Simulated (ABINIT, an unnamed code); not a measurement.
# How the form of the self-energy moves the gap of GeS (Pnma)

Wanted: the gap of GeS (Pnma) under several approximations, with cost.

Main program and level: ABINIT 10.8.3; PBE and many-body steps on it, plane waves.

**What was measured.**

- Gap 1.78 eV: optical gap: neutral exciton X, direct transition at Gamma, polarized along armchair; exciton binding not added; photoluminescence and reflectance contrast; 5 K; bulk crystal (“Anisotropic Optical and Vibrational Properties of GeS”, 2021, pmc:8624986).

- Gap 1.778 eV: optical gap: free neutral exciton (X) energy extrapolated to 0 K, armchair polarized, from PL; temperature-dependent photoluminescence, O'Donnell fit; 0 K; bulk crystal (about 50 nm thick flake encapsulated in h-BN) (“Optical properties of orthorhombic germanium sulfide: Unveiling the Anisotropic Nature of Wannier Exciton”, 2023, arxiv:2305.00174).

**1. The starting structure**

The structure is orthorhombic, space group Pnma (No. 62). Conventional cell: a = 10.481 Å, b = 3.646 Å, c = 4.299 Å, α = 90.00°, β = 90.00°, γ = 90.00°. Nearest to Ge lie 3 S at 2.44 to 2.45 Å. Nearest to S lie 3 Ge at 2.44 to 2.45 Å. Farther neighbours and most contacts between anions are not listed.

The cell and positions come from the Crystallography Open Database and are kept as given unless a step says otherwise.

**2. Empty states on the mesh, 1×4×4 mesh, 211 bands**

This step: ABINIT 10.8.3; DFT, PBE, plane waves, norm-conserving pseudopotentials.

The sums over transitions need many empty states on a uniform mesh; this step solves for them.

run.abi

```
acell 3*1.0 Angstrom
rprim 
  10.481000000000 0.000000000000 0.000000000000
  0.000000000000 3.646000000000 0.000000000000
  0.000000000000 0.000000000000 4.299000000000
ntypat 2
znucl 32 16
natom 8
typat 1 1 1 1 2 2 2 2
xred 
  0.122100000000 0.250000000000 0.127700000000
  0.377900000000 0.750000000000 0.627700000000
  0.622100000000 0.250000000000 0.372300000000
  0.877900000000 0.750000000000 0.872300000000
  0.849500000000 0.250000000000 0.502300000000
  0.650500000000 0.750000000000 0.002300000000
  0.349500000000 0.250000000000 0.997700000000
  0.150500000000 0.750000000000 0.497700000000
pp_dirpath "pseudos"
pseudos "Ge.upf, S.upf"
ecut 56
ngkpt 1 4 4
nshiftk 1
shiftk 0 0 0
kptopt 1
chksymbreak 0
iscf -2
irdden 1
istwfk *1
nband 211
nbdbuf 18
tolwfr 1e-09
nstep 60
prtvol 0
indata_prefix "in"
outdata_prefix "out"
tmpdata_prefix "tmp"
```

Started as:

```console
OMP_NUM_THREADS=1 mpirun -n 8 abinit run.abi > log
```

Numbers of over 12 decimals in the logs are rounded to 6 here.

The log of the run:

```text
.Version 10.8.3 of ABINIT. v10.8.2 released Aug 2026.

 Symmetries : space group Pn m a (# 62); Bravais oP (primitive ortho.)
[... echo of the input left out ...]
== DATASET  1 ==================================================================
-   mpi_nproc: 8, omp_nthreads: 1 (-1 if OMP is not activated)
-    --> not optimal distribution: autoparal keyword recommended in input file <--

--- !DatasetInfo
iteration_state: {dtset: 1, }
dimensions: {natom: 8, nkpt: 9, mband: 211, nsppol: 1, nspinor: 1, nspden: 1, mpw: 22228, }
cutoff_energies: {ecut:  56.0, pawecutdg:  -1.0, }
[...]
1.79428    1.79914    1.79979    1.80036    1.80440    1.82076    1.82263    1.82327
   1.84029    1.84566    1.84685    1.87044    1.87096    1.87212    1.87881    1.89247
   1.89590    1.89982    1.90714
 prteigrs : prtvol=0 or 1, do not print more k-points.

== END DATASET(S) ==============================================================
================================================================================

 -outvars: echo values of variables after computation  --------
            nband         211
             nkpt           9
          spgroup          62
 [... the other variables as echoed above ...]

 Calculation completed.
```

Elapsed: 5 min, on 8 MPI ranks of AMD EPYC 9R45, shared host; peak memory 1.6 GiB; 40 min of CPU time.

Numbers from this step:

```yaml
gap: 1.130 eV
k_of_the_valence_top: 0, 0, 0
k_of_the_conduction_bottom: 0, 0, 0
least_direct_gap: 1.130 eV
k_points_computed: 9
lowest_point_of_the_top_converged_band_above_the_valence_top: 42.83 eV
```

On this mesh the gap is 1.130 eV.

The density comes from a self-consistent run that is not shown.

**3. Screening, 1×4×4 mesh, 111 bands, screening to 114.3 eV**

The RPA dielectric matrix is built and inverted for each q.

This step: RPA screening on PBE, plane waves, norm-conserving pseudopotentials.

run.abi: that of step 2 with these lines changed.

```diff
@@ -26,10 +26,11 @@
 chksymbreak 0
-iscf -2
-irdden 1
 istwfk *1
-nband 211
-nbdbuf 18
-tolwfr 1e-09
-nstep 60
-prtvol 0
+occopt 1
+irdwfk 1
+optdriver 3
+nband 111
+ecuteps 4.2
+inclvkb 2
+awtr 1
+symchi 1
 indata_prefix "in"
```

The log of the run:

```text
.Version 10.8.3 of ABINIT. v10.8.2 released Aug 2026.

 Symmetries : space group Pn m a (# 62); Bravais oP (primitive ortho.)
[... echo of the input left out ...]
== DATASET  1 ==================================================================
-   mpi_nproc: 8, omp_nthreads: 1 (-1 if OMP is not activated)

--- !DatasetInfo
iteration_state: {dtset: 1, }
dimensions: {natom: 8, nkpt: 9, mband: 111, nsppol: 1, nspinor: 1, nspden: 1, mpw: 22228, }
cutoff_energies: {ecut:  56.0, pawecutdg:  -1.0, }
electrons: {nelect:   1.12000000E+02, charge:   0.00000000E+00, occopt:   1.00000000E+00, tsmear:   1.00000000E-02, }

 SCREENING: Calculation of the susceptibility and dielectric matrices

 Based on a program developped by R.W. Godby, V. Olevano, G. Onida, and L. Reining.
 Incorporated in ABINIT by V. Olevano, G.-M. Rignanese, and M. Torrent.
.Using double precision arithmetic ; gwpc =  8

[... cell and pseudopotentials left out ...]
--------------------------------------------------------------------------------

 ==== K-mesh for the wavefunctions ====
 Number of points in the irreducible wedge :     9
[... list of points left out ...]
 Together with  8 symmetry operations and time-reversal symmetry
 yields    16 points in the full Brillouin Zone.

 ==== Q-mesh for the screening function ====
 Number of points in the irreducible wedge :     9
[... list of points left out ...]
 Together with  8 symmetry operations and time-reversal symmetry
 yields    16 points in the full Brillouin Zone.

 setmesh: FFT mesh size selected  =    90x   30x   36
          total number of points  =        97200

 vcoul_init : cutoff-mode = AUXILIARY_FUNCTION
 q-points for optical limit:   1
     1)      0.000010    0.000020    0.000030

- screening: taking advantage of time-reversal symmetry
- Maximum band index for partially occupied states nbvw = 56
- Remaining bands to be divided among processors   nbcw = 55
- Number of bands treated by each node ~6

 Number of electrons calculated from density =  112.0000; Expected =  112.0000
 average of density, n =  0.101026
 r_s =    1.3320
 omega_plasma =   30.6601 [eV]

 calculating chi0 at frequencies [eV] :
  1    0.000000E+00    0.000000E+00
  2    0.000000E+00    3.066005E+01

--------------------------------------------------------------------------------
  q-point number  1        q = ( 0.000000, 0.000000, 0.000000) [r.l.u.]
--------------------------------------------------------------------------------
[... chi0 elements left out ...]
 For q-point:  0.000010 0.000020 0.000030
  dielectric constant =  11.7602
  dielectric constant without local fields =  13.6592

  Average fulfillment of the sum rule on Im[epsilon] for q-point    1 :     24.95  [%]
[... wings left out ...]
  q-point number  2        q = ( 0.000000, 0.250000, 0.000000) [r.l.u.]
--------------------------------------------------------------------------------
[... chi0 elements left out ...]
  Average fulfillment of the sum rule on Im[epsilon] for q-point    2 :     27.11  [%]

 [... 7 further q-points ...]
```

Run time: 69 s. Hardware: 8 MPI ranks; peak memory 10 GiB; 9.2 min of CPU time.

Numbers from this step:

```
ε∞ with local fields, on this mesh, along the program's q direction : 11.76
the same without local fields                                       : 13.66
plasma frequency                                                    : 30.66 eV
plane waves in the screening matrix                                 : 455
```

Local fields lower ε∞ by 14 %. On a Γ-centred mesh this coarse the value itself is usually too large, while a short band sum pulls it down.

**4. G0W0, Godby-Needs plasmon pole**

The self-energy is evaluated for the states that the input lists, and the levels follow from it, in one-shot runs by the linearised quasiparticle equation.

This step: G0W0 on PBE, plane waves, norm-conserving pseudopotentials.

run.abi: that of step 3 with these lines changed.

```diff
@@ -29,8 +29,15 @@
 irdwfk 1
-optdriver 3
+optdriver 4
 nband 111
+gwcalctyp 0
+ecutsigx 56
+symsigma 1
+nkptgw 1
+kptgw 
+  0.0000000000 0.0000000000 0.0000000000
+bdgw 
+  55 58
 ecuteps 4.2
-inclvkb 2
-awtr 1
-symchi 1
+irdscr 1
+ppmodel 1
 indata_prefix "in"
```

The log of the run:

```text
.Version 10.8.3 of ABINIT. v10.8.2 released Aug 2026.

 Symmetries : space group Pn m a (# 62); Bravais oP (primitive ortho.)
[... echo of the input left out ...]
== DATASET  1 ==================================================================
-   mpi_nproc: 8, omp_nthreads: 1 (-1 if OMP is not activated)

--- !DatasetInfo
iteration_state: {dtset: 1, }
dimensions: {natom: 8, nkpt: 9, mband: 111, nsppol: 1, nspinor: 1, nspden: 1, mpw: 22228, }
cutoff_energies: {ecut:  56.0, pawecutdg:  -1.0, }
electrons: {nelect:   1.12000000E+02, charge:   0.00000000E+00, occopt:   1.00000000E+00, tsmear:   1.00000000E-02, }

 SIGMA: Calculation of the GW corrections

 Based on a program developped by R.W. Godby, V. Olevano, G. Onida, and L. Reining.
 Incorporated in ABINIT by V. Olevano, G.-M. Rignanese, and M. Torrent.
.Using double precision arithmetic ; gwpc =  8

[... cell and pseudopotentials left out ...]
--------------------------------------------------------------------------------

 ==== K-mesh for the wavefunctions ====
 Number of points in the irreducible wedge :     9
[... list of points left out ...]
 Together with  8 symmetry operations and time-reversal symmetry
 yields    16 points in the full Brillouin Zone.

 ==== Q-mesh for screening function ====
 Number of points in the irreducible wedge :     9
[... list of points left out ...]
 Together with  8 symmetry operations and time-reversal symmetry
 yields    16 points in the full Brillouin Zone.

 vcoul_init : cutoff-mode = AUXILIARY_FUNCTION
 q-points for optical limit:   1
     1)      0.000010    0.000020    0.000030
 setmesh: FFT mesh size selected  =   144x   50x   60
          total number of points  =       432000

 Number of electrons calculated from density =  112.0000; Expected =  112.0000
 average of density, n =  0.101026
 r_s =    1.3320
 omega_plasma =   30.6601 [eV]

 === KS Band Gaps ===
  >>>> For spin  1
   Minimum direct gap =   1.1304 [eV], located at k-point      :   0.0000  0.0000  0.0000
   Fundamental gap    =   1.1304 [eV], Top of valence bands at :   0.0000  0.0000  0.0000
                                       Bottom of conduction at :   0.0000  0.0000  0.0000
 SIGMA fundamental parameters:
 PLASMON POLE MODEL  1
 number of plane-waves for SigmaX                22179
 number of plane-waves for SigmaC and W            455
 number of plane-waves for wavefunctions         22179
 number of bands                                   111
 number of independent spin polarizations            1
 number of spinorial components                      1
 number of k-points in IBZ                           9
 number of q-points in IBZ                           9
 number of symmetry operations                       8
 number of k-points in BZ                           16
 number of q-points in BZ                           16
 number of frequencies for dSigma/dE                 9
 frequency step for dSigma/dE [eV]                0.25
 number of omega for Sigma on real axis              0
 max omega for Sigma on real axis  [eV]           0.00
 zcut for avoiding poles [eV]                     0.10

 EPSILON^-1 parameters (SCR file):
 dimension of the eps^-1 matrix on file            455
 dimension of the eps^-1 matrix used               455
 number of plane-waves for wavefunctions         22179
 number of bands                                   111
 number of q-points in IBZ                           9
 number of frequencies                               2
 number of real frequencies                          1
 number of imag frequencies                          1

 matrix elements of self-energy operator (all in [eV])

 Perturbative Calculation

--- !SelfEnergy_ee
iteration_state: {dtset: 1, }
kpoint     : [   0.000,    0.000,    0.000, ]
spin       : 1
KS_gap     :    1.130
QP_gap     :    1.708
Delta_QP_KS:    0.577
data: !SigmaeeData |
     Band     E0 <VxcDFT>   SigX SigC(E0)      Z dSigC/dE  Sig(E)    E-E0       E
       55   4.585 -12.822 -15.084   2.484   0.776  -0.289 -12.650   0.173   4.758
       56   5.425 -13.493 -15.301   2.211   0.778  -0.285 -13.179   0.314   5.739
       57   6.555 -11.378  -7.293  -2.968   0.798  -0.253 -10.487   0.891   7.447
       58   8.006 -11.106  -6.967  -3.029   0.800  -0.250 -10.218   0.888   8.894

== END DATASET(S) ==============================================================
================================================================================

 -outvars: echo values of variables after computation  --------
           etotal      0.0000000000E+00
            nband         111
             nkpt           9
          spgroup          62
 [... the other variables as echoed above ...]

 Calculation completed.
```

The job ended after 8.2 s (8 MPI ranks; peak memory 4 GiB; 64 s of CPU time).

Numbers from this step:

- G0W0 gap on the points computed: 1.708 eV
- starting gap on the mesh: 1.130 eV
- k of the valence top: 0, 0, 0
- k of the conduction bottom: 0, 0, 0
- Z at the valence top: 0.778
- Z at the conduction bottom: 0.798
- least direct G0W0 gap on the computed points: 1.708 eV

The gap on the mesh goes from 1.13 eV to 1.71 eV, a correction of +0.58 eV.

**5. G0W0, Engel-Farid plasmon pole**

run.abi: that of step 4 with these lines changed.

```diff
@@ -41,3 +41,3 @@
 irdscr 1
-ppmodel 1
+ppmodel 4
 indata_prefix "in"
```

The log of the run:

```text
.Version 10.8.3 of ABINIT. v10.8.2 released Aug 2026.

 Symmetries : space group Pn m a (# 62); Bravais oP (primitive ortho.)
[... echo of the input left out ...]
== DATASET  1 ==================================================================
-   mpi_nproc: 8, omp_nthreads: 1 (-1 if OMP is not activated)

--- !DatasetInfo
iteration_state: {dtset: 1, }
dimensions: {natom: 8, nkpt: 9, mband: 111, nsppol: 1, nspinor: 1, nspden: 1, mpw: 22228, }
cutoff_energies: {ecut:  56.0, pawecutdg:  -1.0, }
electrons: {nelect:   1.12000000E+02, charge:   0.00000000E+00, occopt:   1.00000000E+00, tsmear:   1.00000000E-02, }

 SIGMA: Calculation of the GW corrections

 Based on a program developped by R.W. Godby, V. Olevano, G. Onida, and L. Reining.
 Incorporated in ABINIT by V. Olevano, G.-M. Rignanese, and M. Torrent.
.Using double precision arithmetic ; gwpc =  8

[... cell and pseudopotentials left out ...]
--------------------------------------------------------------------------------

 ==== K-mesh for the wavefunctions ====
 Number of points in the irreducible wedge :     9
[... list of points left out ...]
 Together with  8 symmetry operations and time-reversal symmetry
 yields    16 points in the full Brillouin Zone.

 ==== Q-mesh for screening function ====
 Number of points in the irreducible wedge :     9
[... list of points left out ...]
 Together with  8 symmetry operations and time-reversal symmetry
 yields    16 points in the full Brillouin Zone.

 vcoul_init : cutoff-mode = AUXILIARY_FUNCTION
 q-points for optical limit:   1
     1)      0.000010    0.000020    0.000030
 setmesh: FFT mesh size selected  =   144x   50x   60
          total number of points  =       432000

 Number of electrons calculated from density =  112.0000; Expected =  112.0000
[...]
number of k-points in IBZ                           9
 number of q-points in IBZ                           9
 number of symmetry operations                       8
 number of k-points in BZ                           16
 number of q-points in BZ                           16
 number of frequencies for dSigma/dE                 9
 frequency step for dSigma/dE [eV]                0.25
 number of omega for Sigma on real axis              0
 max omega for Sigma on real axis  [eV]           0.00
 zcut for avoiding poles [eV]                     0.10

 EPSILON^-1 parameters (SCR file):
 dimension of the eps^-1 matrix on file            455
 dimension of the eps^-1 matrix used               455
 number of plane-waves for wavefunctions         22179
 number of bands                                   111
 number of q-points in IBZ                           9
 number of frequencies                               2
 number of real frequencies                          1
 number of imag frequencies                          1

 matrix elements of self-energy operator (all in [eV])

 Perturbative Calculation

--- !SelfEnergy_ee
iteration_state: {dtset: 1, }
kpoint     : [   0.000,    0.000,    0.000, ]
spin       : 1
KS_gap     :    1.130
QP_gap     :    1.754
Delta_QP_KS:    0.624
data: !SigmaeeData |
     Band     E0 <VxcDFT>   SigX SigC(E0)      Z dSigC/dE  Sig(E)    E-E0       E
       55   4.585 -12.822 -15.084   2.383   0.797  -0.255 -12.726   0.097   4.682
       56   5.425 -13.493 -15.301   2.121   0.799  -0.251 -13.243   0.250   5.676
       57   6.555 -11.378  -7.293  -3.017   0.819  -0.221 -10.504   0.874   7.430
       58   8.006 -11.106  -6.967  -3.059   0.822  -0.217 -10.219   0.887   8.893

== END DATASET(S) ==============================================================
================================================================================

 -outvars: echo values of variables after computation  --------
           etotal      0.0000000000E+00
            nband         111
             nkpt           9
          spgroup          62
 [... the other variables as echoed above ...]

 Calculation completed.
```

Elapsed: 8.3 s, on 8 MPI ranks; peak memory 4.9 GiB.

This step gave:

* G0W0 gap on the points computed: 1.754 eV
* starting gap on the mesh: 1.130 eV
* k of the valence top: 0, 0, 0
* k of the conduction bottom: 0, 0, 0
* Z at the valence top: 0.799
* Z at the conduction bottom: 0.819
* least direct G0W0 gap on the computed points: 1.754 eV

Against G0W0 in ABINIT (1×4×4 mesh, 111 bands, screening to 114.3 eV, Godby-Needs plasmon pole), the gap moves by +0.046 eV.

(Continued in part 2 of 2.)

[Paths, hosts, dates, memory and timing lines, banners, echoed tables and standing remarks are left out of the program output.]

[Logs are printed without paths, hosts, clocks, repeated set-up lines and the standing remarks that a program may print on its own settings, such as how far it seeks lower states.]

[Runs of the session that timed out or met a known fault of the program may be left out.]

[Hosts, paths, dates, database ids (printed as entryN), source tags and the programs' standing remarks are cut or masked in the printed files.]

[G0W0 gaps are taken among the corrected bands and points alone; a level outside them can change the order at an edge.]

[Where the unnamed code stands beside ABINIT at settings called matched, ABINIT's density can come from a denser mesh and the files from another edition; pairs whose starting gaps differed by over 0.03 eV were left out, so agreement reads better than it is.]
